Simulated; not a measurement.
# C_Zn (0) in a 54-atom cell of ZnS (F-43m), part 2 of 2

One charge state (0) of a substitutional impurity in ZnS (F-43m), run in a cell of 54 host atoms with 1 Zn taken out and 1 C put in.

Plane-wave PAW DFT, r2SCAN; relaxation and single points of a defect supercell.

So far: The starting structure; Geometry, r2SCAN.

## Step 3: Single point

Level of this step: plane-wave PAW DFT, r2SCAN; single point of a neutral defect supercell on the structure relaxed with r2SCAN; PAW set soft_1.

Defect states can disperse in a cell of this size, so the energy is taken again at a 2×2×2 shifted mesh, on the relaxed structure. This run also reports how far each state near the gap is spread.

The sampling is now a 2×2×2 shifted mesh.

File q0.point/input.yaml:

```yaml
crystal:
  checkpoint: "../q0.relax.run"
  host: checkpoint
basis:
  ecutwfc: 500
  xc_grid: 2
hamiltonian:
  xc: r2scan
  pseudopotentials: { kind: paw, paw: { folder: soft_1 } }
kpoints:
  mp_grid: { grid: [2, 2, 2], shift: [0.5, 0.5, 0.5] }
scf:
  occupations: { method: fermi_dirac, width: 0.01 }
  max_iter: 80
output:
  forces: true
  eigenvalues: true
  charged_corrections:
    epsilon: 6.09
    static_epsilon: 9.21
    defect_position: [0.666667, 0.333333, 0.666667]
  eigenstates: { localisation: true }
  populations: true
  band_densities: [{ bands: [v1, v1] }, { bands: [c1, c1] }]
  write_density: true
  write_potential: true
  volumetric_format: npy
  elf: true
checkpoint:
  read: "../q0.relax.run"
  write: "../q0.point.run"
  compress: false
  write_wavefunctions: false
  write_every: 100000
```

The run is started by

```
$ dft run input.yaml --threads 4 --pin off --max-ram 15073MiB --backend cpu --events-out ev --progress --plain --runs-dir out
```

Numbers of over 12 decimals in the logs are rounded to 6 here.

What it wrote:

```text
[...]
crystal.checkpoint: the structure is that of <dir>, a `relax` run, at its step 6: its result, under r2scan at a charge of 0 e; 54 atoms read, 0 with a starting moment; crystal.structure_sha256 for this input is
[...]
Crystal: 54 atoms, lattice volume = 1057.178 Å³
Basis set: ecut = 500 eV, 26813 PW (Γ), exchange–correlation on 180×180×180 points (8 copies of the dense FFT grid, shifted against one another)
Bands: 293, of which v1, the nominal top of the filled ones, is band 239 counted from 1 (238 counted from 0)
Symmetry: 1 space group operations
[...]
k-points: 4 of 8 (time reversal used)
[...]
Stability of the state it starts from, as read at its close in the unpolarized treatment: not read negative (Ritz values of 1 − χ₀K, real part plus size of imaginary part, from 1.0 to 1.2, by its mixing steps under no symmetry)
[...]
SCF iter   8: F=-111221.919964 eV  HF=-111221.919964 eV  |F-HF|=9.58e-9  |Δ(HF+E_count)|=   2.53e-7  Δρ=1.81e-6  dr2=4.02e-8  dr2_τ=1.79e-9  ethr=2.09e-11  ⟨swp⟩=19.2  Hψ=13096  notcnv=0
SCF 1 converged in 8 iterations: F = -111221.919964 eV  dr2 = 4.02e-8
[...]
SCF converged after 8 iterations
Free energy (F): -111221.919964 eV
[...]
Internal energy: -111221.919964 eV  (E = F + TS)
E sigma→0 (E₀):  -111221.919964 eV
Fermi energy:    7.425274 eV
[...]
--- Forces (eV/Å), atoms counted from 1 ---
  atom   1  Zn     0.03333394     0.02466252     0.02610614
  atom   2  S     -0.01783734    -0.04512287    -0.01490526
  [... 8 atoms left out ...]
  atom  11  Zn     0.01258175     0.01468421     0.01323055
  [... 10 atoms left out ...]
  atom  22  S     -0.24480809    -0.23389074    -0.24068995
  [... 1 atom left out ...]
  atom  24  S      0.12514236     0.11767377    -0.00613349
  [... 3 atoms left out ...]
  atom  28  S      0.11710769    -0.00138532     0.12087275
  atom  29  Zn    -0.00150428     0.05141509     0.05095017
  [... 10 atoms left out ...]
  atom  40  S     -0.00771346     0.11514125     0.12314334
  atom  41  Zn     0.05191777    -0.00428402     0.05189250
  [... 1 atom left out ...]
  atom  43  Zn     0.01147347     0.01050532     0.01637864
  [... 1 atom left out ...]
  atom  45  Zn     0.05003593     0.04675552    -0.00620291
  [... 1 atom left out ...]
  atom  47  C     -0.00883945    -0.00344032    -0.01225284
  [... 7 atoms left out ...]
  max |Σ_I F_I| component: 3.55e-4 eV/Å
--- Band table (eV) ---
[...]
[... further k-points left out ...]
--- Löwdin populations: 54 sites ---
  site symbol       q [e]
     0     Zn     10.6755
     1      S      7.1275
  [... 8 atoms left out ...]
    10     Zn     10.6824
  [... 10 atoms left out ...]
    21      S      6.6157
  [... 1 atom left out ...]
    23      S      6.7761
  [... 3 atoms left out ...]
    27      S      6.7958
    28     Zn     10.6850
  [... 10 atoms left out ...]
    39      S      6.7791
    40     Zn     10.6849
  [... 1 atom left out ...]
    42     Zn     10.6825
  [... 1 atom left out ...]
    44     Zn     10.6851
  [... 1 atom left out ...]
    46      C      4.2904
  [... 7 atoms left out ...]
  spilling = 0.010538 (of n_electrons = 478.000000)
--- Band densities, each state counted as filled ---
  window                                       electrons  max residual (eV)  cut levels
  bands: [v1, v1]                               2.000000             3.4e-9           0
  bands: [c1, c1]                               2.000000             2.2e-4           0
```

Run time: 2.6 min. Hardware: 4 threads of Arm Neoverse V2, shared host; peak memory 7 GiB.

Reading the cycles: dr2 is the Hartree energy of the density residual (eV), the measure of convergence; HF is the Harris–Foulkes estimate of the energy, which meets the free energy F at convergence.

Under r2SCAN at a 2×2×2 shifted mesh the largest force component on this structure is 0.24 eV/Å, so it isn't at rest in these settings.

States next to the filling edge at the first k-point, on the run's own zero (eigenstates.tsv). The participation number counts the atoms that a state is spread over, of 54; bands count from 0.

| spin | band | energy (eV) | occupation | participation | largest share on | share |
| --- | --- | --- | --- | --- | --- | --- |
| both | 233 | 4.880 | 2.00 | 40.7 | S48 | 0.04 |
| both | 234 | 4.966 | 2.00 | 41.0 | S54 | 0.04 |
| both | 235 | 4.966 | 2.00 | 40.7 | S44 | 0.04 |
| both | 236 | 5.381 | 2.00 | 40.4 | S8 | 0.04 |
| both | 237 | 5.382 | 2.00 | 40.6 | S50 | 0.04 |
| both | 238 | 6.218 | 2.00 | 8.9 | C47 | 0.19 |
| both | 239 | 8.425 | 0.00 | 5.3 | C47 | 0.39 |
| both | 240 | 8.477 | 0.00 | 5.4 | C47 | 0.39 |
| both | 241 | 8.636 | 0.00 | 43.3 | C47 | 0.06 |
| both | 242 | 8.898 | 0.00 | 13.4 | C47 | 0.21 |
| both | 243 | 9.419 | 0.00 | 44.7 | Zn19 | 0.03 |

Under r2SCAN at the first k-point of a 2×2×2 shifted mesh, the highest filled state is spread over 9 of 54 atoms, and the lowest empty one, 2.21 eV above it, is spread over 5 of 54 atoms.

Löwdin populations of the atoms near the centre, and their excess over far atoms of the same element, which can also hold differences between inequivalent host sites (the log counts sites from 0):

| atom | distance from the centre (Å) | electrons | excess |
| --- | --- | --- | --- |
| C47 | 0.01 | 4.290 | - |
| S22 | 2.01 | 6.616 | -0.517 |
| S24 | 2.24 | 6.776 | -0.356 |
| S40 | 2.24 | 6.779 | -0.353 |
| S28 | 2.28 | 6.796 | -0.336 |
| Zn41 | 3.75 | 10.685 | 0.009 |
| Zn29 | 3.75 | 10.685 | 0.009 |
| Zn45 | 3.75 | 10.685 | 0.009 |

Smooth density of the highest filled band in the ac plane at fractional y = 0.333, through the centre, with atoms of Zn and C within 0.45 Å of it.

Ten steps, logarithmic in the rise over the least value, from '_' (0.00 Å⁻³) to '@' (0.29 Å⁻³), each cell a mean:
```
____________________::==::....::::....__..--::__________________
______________________....______........____..__________________
______________________________::==++++==--..____________________
____________________________..::==******++--..__________________
______________________________..::--====--::..__________________
____________________________________..--++==::__________________
______________________________....__--**%%@@##++..____________..
--..______________..----..____..::::::**%%@@@@%%==__::::..__..--
--::..______________::--..____..--====--++##@@%%++..====--..__::
__________........________........==**++--==****==::++**++::____
....______..........______..::::::..==++++::..::..::++**++--__..
::....______________________..::::::..::----::____..--++==::..::
::::..________________________..::::::..__......__....::::____::
::::..__________________________........______________________..
......______________________________..__....________________..::
==::..______________..__________________::==::______________..==
----..__......__________________________..::::________________..
__________......__________________......________________________
__________........________________......________________________
____________........______________......________________________
________________....____________________________________________
________________________________________________________________
__________________..::..............____....____________________
__________________::====....::::::....__::==::__________________
```
Columns run along a (11.4 Å), rows up along c (11.4 Å). Atoms in or near the plane, at fractional coordinates: Zn at (0.00, 0.00), Zn at (0.00, 0.33), Zn at (0.00, 0.66), Zn at (0.33, 0.00), Zn at (0.33, 0.33), Zn at (0.34, 0.67), Zn at (0.66, 0.00), Zn at (0.67, 0.34), C at (0.67, 0.67).

Smooth density of the lowest empty band in the ac plane at fractional y = 0.333, through the centre, with atoms of Zn and C within 0.45 Å of it.

Values in Å⁻³, 13 rows by 16 columns, each cell a mean:
```
0.00 0.00 0.00 0.00 0.00 0.00 0.00 0.00 0.00 0.00 0.00 0.00 0.00 0.00 0.00 0.00
0.00 0.00 0.00 0.00 0.00 0.00 0.00 0.00 0.02 0.02 0.00 0.00 0.00 0.00 0.00 0.00
0.00 0.00 0.00 0.00 0.00 0.00 0.00 0.00 0.01 0.02 0.01 0.00 0.00 0.00 0.00 0.00
0.00 0.00 0.00 0.00 0.00 0.00 0.00 0.00 0.01 0.09 0.16 0.03 0.00 0.00 0.00 0.00
0.01 0.00 0.00 0.00 0.00 0.01 0.00 0.00 0.01 0.04 0.18 0.20 0.02 0.01 0.00 0.00
0.01 0.00 0.00 0.00 0.00 0.00 0.01 0.01 0.01 0.01 0.02 0.06 0.02 0.02 0.02 0.00
0.01 0.01 0.00 0.00 0.00 0.00 0.00 0.00 0.01 0.01 0.00 0.00 0.00 0.01 0.01 0.01
0.01 0.01 0.00 0.00 0.00 0.00 0.00 0.00 0.00 0.01 0.00 0.00 0.00 0.00 0.00 0.00
0.01 0.00 0.00 0.00 0.00 0.00 0.00 0.00 0.00 0.00 0.01 0.00 0.00 0.00 0.00 0.00
0.00 0.00 0.00 0.00 0.00 0.00 0.00 0.00 0.00 0.00 0.00 0.00 0.00 0.00 0.00 0.00
0.00 0.00 0.00 0.00 0.00 0.00 0.00 0.00 0.00 0.00 0.00 0.00 0.00 0.00 0.00 0.00
0.00 0.00 0.00 0.00 0.00 0.00 0.00 0.00 0.00 0.00 0.00 0.00 0.00 0.00 0.00 0.00
0.00 0.00 0.00 0.00 0.00 0.01 0.01 0.01 0.01 0.00 0.01 0.00 0.00 0.00 0.00 0.00
```
Columns run along a (11.4 Å), rows up along c (11.4 Å). Atoms in or near the plane, at fractional coordinates: Zn at (0.00, 0.00), Zn at (0.00, 0.33), Zn at (0.00, 0.66), Zn at (0.33, 0.00), Zn at (0.33, 0.33), Zn at (0.34, 0.67), Zn at (0.66, 0.00), Zn at (0.67, 0.34), C at (0.67, 0.67).

Valence density in the ac plane at fractional y = 0.333, through the centre, with atoms of Zn and C within 0.45 Å of it. It is the smooth field of the valence electrons, not physical close to the nuclei.

Values in e/Å³, 13 rows by 16 columns, each cell a mean:
```
 8  1  0  0  1  8  2  0  0  0  6  5  0  0  0  2
 0  0  0  1  1  0  0  0  1  1  0  0  0  0  1  0
 0  0  0  0  0  0  0  0  0  0  0  0  0  0  0  0
 2  0  0  0  2  6  0  0  0  0  1  0  0  0  0  4
13  1  0  0  1 15  3  0  0  1  1  1  0  0  0  7
 1  0  0  1  1  0  0  0  1  1  1  0  0  1  1  0
 0  0  0  0  1  0  0  0  0  0  0  0  0  0  1  0
 0  0  0  0  1  1  0  0  0  0  1  0  0  0  0  1
14  1  0  0  2 19  2  0  0  1 14  8  0  0  0  8
 2  1  0  1  1  2  1  0  1  1  1  1  0  1  1  1
 0  0  0  1  1  0  0  0  0  1  0  0  0  0  1  0
 0  0  0  0  0  0  0  0  0  0  0  0  0  0  0  0
 8  0  0  0  3 13  1  0  0  1 12  3  0  0  0  8
```
Columns run along a (11.4 Å), rows up along c (11.4 Å). Atoms in or near the plane, at fractional coordinates: Zn at (0.00, 0.00), Zn at (0.00, 0.33), Zn at (0.00, 0.66), Zn at (0.33, 0.00), Zn at (0.33, 0.33), Zn at (0.34, 0.67), Zn at (0.66, 0.00), Zn at (0.67, 0.34), C at (0.67, 0.67).

## Step 4: Summary of results

```yaml
charge: 0
total_moment: none, the run has no spin polarisation
energy_gained_in_the_first_finished_relaxation_of_this_state_as_set_up: 0.81 eV, from the randomly displaced start
largest_displacement_from_the_ideal_sites: 0.32 Å
neighbours_of_c47: S 2.02, S 2.24, S 2.24, S 2.27, Zn 3.75, Zn 3.75, Zn 3.76, Zn 3.76, Zn 3.76, Zn 3.76, Zn 3.80, Zn 3.80, Zn 3.80, Zn 3.80 Å
move_of_c47_off_its_site: 0.01 Å
highest_filled_state_at_the_first_k_point: spread over 9 of 54 atoms
lowest_empty_state_at_the_first_k_point: 2.21 eV above it, spread over 5 of 54 atoms
```

At charge 0 the cell relaxes by 0.81 eV from its start (a figure that depends in part on that start) in its first finished relaxation; after the last one (r2SCAN) atoms stand up to 0.32 Å from the ideal sites; at the first k-point the highest filled state is spread over 9 of 54 atoms and the lowest empty one lies 2.21 eV above it. place-levels (r2SCAN) holds charge 0 at 0 μB, and puts (+1/0) at 1.73 eV (no change of the lowest state) and (0/−1) at 1.44 eV (no change of the lowest state) above the valence top, with a gap of 2.70 eV. The energy fell by 0.813 eV from the randomly displaced start; against the sites as typed, S22 ends farthest off, by 0.32 Å, once the mean shift is taken out. What this leaves open: r2SCAN makes the gap too small and tends to spread out bound carriers; force components of up to 0.24 eV/Å remain in a run at the final settings.

[Logs are printed without paths, hosts, clocks, repeated set-up lines and the standing remarks that a program may print on its own settings, such as how far it seeks lower states.]

[Hosts, paths, dates, database ids (printed as entryN), source tags and the programs' standing remarks are cut or masked in the printed files.]

[A defect's name tells the site on which it was built; relaxed atoms can leave that site.]

[For some hosts the program warned that the k-mesh of the response run may be too coarse for force constants and the static dielectric constant; such warnings are not shown here.]
